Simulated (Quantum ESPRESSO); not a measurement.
# ZrS2 (P-3m1): modes at Γ and the response to a field, part 2 of 4

Which modes does ZrS2 (P-3m1) have at the zone centre?

Quantum ESPRESSO 7.5; DFT LDA, scalar-relativistic, plane waves, PseudoDojo norm-conserving pseudopotentials.

So far. Step 2 (A probe with smearing): A gap of 0.95 eV opens on this mesh, so the crystal is taken as an insulator; the start stands at -4.6 GPa. The relaxed cell has a = 3.595, c = 5.650 Å (conventional setting).

## 4. Relaxing the cell and atoms

A variable-cell run keeps the plane waves of its start, so its end shows a stress on a fresh basis; a second run from that cell removes it.

File relax.in:

```
&CONTROL
  calculation   = 'vc-relax'
  prefix        = 'x'
  outdir        = './tmp'
  pseudo_dir    = './pseudo'
  tprnfor       = .true.
  tstress       = .true.
  forc_conv_thr = 2.0d-05
  etot_conv_thr = 1.0d-07
  nstep         = 40
/
&SYSTEM
  ibrav       = 4
  celldm(1)   = 6.79381722
  celldm(3)   = 1.57168382
  nat         = 3
  ntyp        = 2
  ecutwfc     = 58.0
  occupations = 'fixed'
  nbnd        = 14
/
&ELECTRONS
  conv_thr         = 1.0d-11
  mixing_beta      = 0.7
  electron_maxstep = 100
/
&IONS
/
&CELL
  press_conv_thr = 0.2
/
ATOMIC_SPECIES
 Zr     91.2240  Zr.upf
 S      32.0600  S.upf
ATOMIC_POSITIONS crystal
 Zr     0.000000000   0.000000000   0.000000000
 S      0.666666667   0.333333333   0.742974812
 S      0.333333333   0.666666667   0.257025188
K_POINTS automatic
 9 9 4 0 0 0
```

Launch:

```bash
> OMP_NUM_THREADS=1 mpirun -n 4 pw.x -nk 4 -in relax.in > relax.out
```

The program printed:

```text
[banners, grids, parts of the stress and lines that vanish by symmetry left out]
[banner, memory and clock lines left out]
Program PWSCF v.7.5

[...]
kinetic-energy cutoff     =      58.0000  Ry
     charge density cutoff     =     232.0000  Ry
     scf convergence threshold =      1.0E-11
[...]
energy convergence thresh.=      1.0E-07
     force convergence thresh. =      2.0E-05
     press convergence thresh. =      2.0E-01
     Exchange-correlation= SLA  PW   NOGX NOGC
                           (   1   4   0   0   0   0   0)
[...]
12 Sym. Ops., with inversion, found
[...]
number of k points=    43
[...]
End of self-consistent calculation
[...]
highest occupied, lowest unoccupied level (ev):     8.1349    8.6367
!    total energy              =    -145.94923018 Ry
[...]
convergence has been achieved in  15 iterations
[...]
atom    1 type  1   force =     0.00000000    0.00000000    0.00000000
     atom    2 type  2   force =     0.00000000    0.00000000   -0.00000014
     atom    3 type  2   force =     0.00000000    0.00000000    0.00000014
     Total force =     0.000000     Total SCF correction =     0.000001
[...]
total   stress  (Ry/bohr**3)                   (kbar)     P=       -1.34
[...]
number of bfgs steps    =   0
[...]
CELL_PARAMETERS (alat=  6.79381722)
[...]
ATOMIC_POSITIONS (crystal)
Zr               0.0000000000        0.0000000000        0.0000000000
S                0.6666666670        0.3333333330        0.7429747992
S                0.3333333330        0.6666666670        0.2570252008
[...]
New effective cutoffs (rho, wfc):  231.53   58.03
[...]
End of self-consistent calculation
[...]
highest occupied, lowest unoccupied level (ev):     8.1446    8.6455
!    total energy              =    -145.94923214 Ry
[...]
convergence has been achieved in   8 iterations
[...]
atom    1 type  1   force =     0.00000000    0.00000000    0.00000000
     atom    2 type  2   force =     0.00000000    0.00000000   -0.00032763
     atom    3 type  2   force =    -0.00000000    0.00000000    0.00032763
     Total force =     0.000463     Total SCF correction =     0.000000
[...]
total   stress  (Ry/bohr**3)                   (kbar)     P=       -0.60
[...]
number of bfgs steps    =   1
[...]
CELL_PARAMETERS (alat=  6.79381722)
[...]
ATOMIC_POSITIONS (crystal)
Zr               0.0000000000        0.0000000000        0.0000000000
[...]
New effective cutoffs (rho, wfc):  231.64   58.06
[...]
End of self-consistent calculation
[...]
highest occupied, lowest unoccupied level (ev):     8.1561    8.6550
!    total energy              =    -145.94923336 Ry
[...]
convergence has been achieved in   8 iterations
[...]
atom    1 type  1   force =     0.00000000    0.00000000    0.00000000
     atom    2 type  2   force =    -0.00000000   -0.00000000   -0.00054372
     atom    3 type  2   force =     0.00000000    0.00000000    0.00054372
     Total force =     0.000769     Total SCF correction =     0.000001
[...]
total   stress  (Ry/bohr**3)                   (kbar)     P=        0.02
[...]
number of bfgs steps    =   2
[...]
CELL_PARAMETERS (alat=  6.79381722)
[...]
ATOMIC_POSITIONS (crystal)
[...]
Total force =     0.000009     Total SCF correction =     0.000001
[...]
total   stress  (Ry/bohr**3)                   (kbar)     P=        0.20
[...]
number of bfgs steps    =   6
[...]
highest occupied, lowest unoccupied level (ev):     8.2071    8.6872
!    total energy              =    -145.94923807 Ry
[...]
convergence has been achieved in  10 iterations
[...]
Total force =     0.000102     Total SCF correction =     0.000000
[...]
total   stress  (Ry/bohr**3)                   (kbar)     P=        0.05
[...]
number of bfgs steps    =   7
[...]
highest occupied, lowest unoccupied level (ev):     8.2064    8.6866
!    total energy              =    -145.94923819 Ry
[...]
convergence has been achieved in   8 iterations
[...]
Total force =     0.000125     Total SCF correction =     0.000000
[...]
total   stress  (Ry/bohr**3)                   (kbar)     P=       -0.08
[...]
number of bfgs steps    =   8
[...]
New effective cutoffs (rho, wfc):  232.46   58.29
[...]
highest occupied, lowest unoccupied level (ev):     8.2064    8.6869
!    total energy              =    -145.94923824 Ry
[...]
convergence has been achieved in   7 iterations
[...]
atom    2 type  2   force =     0.00000000    0.00000000    0.00005388
     atom    3 type  2   force =    -0.00000000   -0.00000000   -0.00005388
     Total force =     0.000076     Total SCF correction =     0.000001
[...]
total   stress  (Ry/bohr**3)                   (kbar)     P=       -0.09
[...]
number of bfgs steps    =   9
[...]
CELL_PARAMETERS (alat=  6.79381722)
[...]
ATOMIC_POSITIONS (crystal)
[...]
New effective cutoffs (rho, wfc):  232.49   58.30
[...]
End of self-consistent calculation
[...]
highest occupied, lowest unoccupied level (ev):     8.2071    8.6877
!    total energy              =    -145.94923825 Ry
[...]
convergence has been achieved in   7 iterations
[...]
atom    1 type  1   force =     0.00000000   -0.00000000    0.00000000
     atom    2 type  2   force =     0.00000000    0.00000000    0.00001550
     atom    3 type  2   force =    -0.00000000    0.00000000   -0.00001550
     Total force =     0.000022     Total SCF correction =     0.000001
[...]
total   stress  (Ry/bohr**3)                   (kbar)     P=       -0.04
[...]
bfgs converged in  11 scf cycles and  10 bfgs steps
[...]
End of BFGS Geometry Optimization
     Final enthalpy           =    -145.9492382533 Ry
     File ./tmp/x.bfgs deleted, as requested
[...]
CELL_PARAMETERS (alat=  6.79381722)
[...]
ATOMIC_POSITIONS (crystal)
[...]
S                0.6666666670        0.3333333330        0.7421969386
S                0.3333333330        0.6666666670        0.2578030614
[...]
Final scf calculation at the relaxed structure.
[...]
kinetic-energy cutoff     =      58.0000  Ry
     charge density cutoff     =     232.0000  Ry
     scf convergence threshold =      1.0E-13
[...]
press convergence thresh. =      2.0E-01
     Exchange-correlation= SLA  PW   NOGX NOGC
                           (   1   4   0   0   0   0   0)
[...]
12 Sym. Ops., with inversion, found
[...]
number of k points=    43
[...]
End of self-consistent calculation
[...]
highest occupied, lowest unoccupied level (ev):     8.2071    8.6877
!    total energy              =    -145.94922036 Ry
[...]
convergence has been achieved in  19 iterations
[...]
atom    1 type  1   force =     0.00000000    0.00000000    0.00000000
     atom    2 type  2   force =    -0.00000000    0.00000000    0.00001551
     atom    3 type  2   force =     0.00000000    0.00000000   -0.00001551
     Total force =     0.000022     Total SCF correction =     0.000000
[...]
total   stress  (Ry/bohr**3)                   (kbar)     P=       -0.11
[...]
XML data file, charge density, pseudopotentials, collected wavefunctions
```

It took 1.7 min on 4 MPI ranks of Arm Neoverse V2, shared host; 6.8 min of CPU time.

The steps of the relaxation:

```
step  energy less that of the first step (eV)  largest force (eV/Å)  pressure (GPa)  volume (Å³)
   1                                   0.0000                0.0000           -0.13        63.25
   2                                   0.0000                0.0084           -0.06        63.20
   3                                   0.0000                0.0140            0.00        63.16
   4                                  -0.0001                0.0151            0.04        63.11
   5                                  -0.0001                0.0131            0.05        63.07
   6                                  -0.0001                0.0074            0.05        63.03
   7                                  -0.0001                0.0002            0.02        63.00
   8                                  -0.0001                0.0019            0.01        63.00
   9                                  -0.0001                0.0023           -0.01        63.01
  10                                  -0.0001                0.0014           -0.01        63.01
  11                                  -0.0001                0.0004            0.00        63.01
  12                                   0.0001                0.0004           -0.01        63.01
```

```
conventional cell, symmetrised  before  after  change
                         a (Å)   3.595  3.593  -0.1 %
                         b (Å)   3.595  3.593  -0.1 %
                         c (Å)   5.650  5.635  -0.3 %
              volume (Å³/atom)   21.08  21.00  -0.4 %
```

Final coordinates:

```cif
data_structure
_symmetry_space_group_name_H-M 'P 1'
_symmetry_Int_Tables_number 1
_cell_length_a 3.5931
_cell_length_b 3.5931
_cell_length_c 5.6353
_cell_angle_alpha 90.000
_cell_angle_beta 90.000
_cell_angle_gamma 120.000
_cell_volume 63.01
loop_
_atom_site_label
_atom_site_type_symbol
_atom_site_fract_x
_atom_site_fract_y
_atom_site_fract_z
_atom_site_occupancy
Zr1 Zr 0.00000 0.00000 0.00000 1
S2 S 0.66667 0.33333 0.74220 1
S3 S 0.33333 0.66667 0.25780 1
```

The last row of the table of steps is pw.x's closing run on a basis chosen anew for the final cell, so its energy can jump.

Read from the output:

```
volume per atom   : 21.00 Å³
pressure          : -0.01067 GPa
gap on the k-mesh : 0.4806 eV
```

The volume changes by -0.4 % from the cell with which this run began.

## 5. Self-consistent run for the response

The response is built on this ground state, so it is converged far tighter than an energy would need. With a gap, occupations are fixed, which also allows the response to an electric field.

File scf.in:

```
&CONTROL
  calculation = 'scf'
  prefix      = 'x'
  outdir      = './tmp'
  pseudo_dir  = './pseudo'
  tprnfor     = .true.
  tstress     = .true.
/
&SYSTEM
  ibrav       = 4
  celldm(1)   = 6.79004334
  celldm(3)   = 1.56834518
  nat         = 3
  ntyp        = 2
  ecutwfc     = 58.0
  occupations = 'fixed'
  nbnd        = 14
/
&ELECTRONS
  conv_thr         = 1.0d-12
  mixing_beta      = 0.7
  electron_maxstep = 100
/
ATOMIC_SPECIES
 Zr     91.2240  Zr.upf
 S      32.0600  S.upf
ATOMIC_POSITIONS crystal
 Zr     0.000000000   0.000000000   0.000000000
 S      0.666666667   0.333333333   0.742196939
 S      0.333333333   0.666666667   0.257803061
K_POINTS automatic
 9 9 4 0 0 0
```

Launch:

```bash
> OMP_NUM_THREADS=1 mpirun -n 4 pw.x -nk 4 -in scf.in > scf.out
```

The program printed:

```text
[banners, grids, parts of the stress and lines that vanish by symmetry left out]
[banner, memory and clock lines left out]
Program PWSCF v.7.5

[...]
kinetic-energy cutoff     =      58.0000  Ry
     charge density cutoff     =     232.0000  Ry
     scf convergence threshold =      1.0E-12
[...]
Exchange-correlation= SLA  PW   NOGX NOGC
                           (   1   4   0   0   0   0   0)
[...]
12 Sym. Ops., with inversion, found
[...]
number of k points=    43
[...]
End of self-consistent calculation
[...]
highest occupied, lowest unoccupied level (ev):     8.2071    8.6877
!    total energy              =    -145.94922036 Ry
[...]
convergence has been achieved in  15 iterations
[...]
atom    1 type  1   force =     0.00000000   -0.00000000    0.00000000
     atom    2 type  2   force =     0.00000000    0.00000000    0.00001556
     atom    3 type  2   force =     0.00000000    0.00000000   -0.00001556
     Total force =     0.000022     Total SCF correction =     0.000002
[...]
total   stress  (Ry/bohr**3)                   (kbar)     P=       -0.11
[...]
XML data file, charge density, pseudopotentials, collected wavefunctions
```

Wall time 14 s (4 MPI ranks).

The cell stands at -0.011 GPa, close enough for phonons.

(Continued in part 3 of 4.)

[Host names and launcher messages were left out of these logs when they were recorded.]

[Logs are printed without paths, hosts, clocks, repeated set-up lines and the standing remarks that a program may print on its own settings, such as how far it seeks lower states.]

[Hosts, paths, dates, database ids (printed as entryN), source tags and the programs' standing remarks are cut or masked in the printed files.]
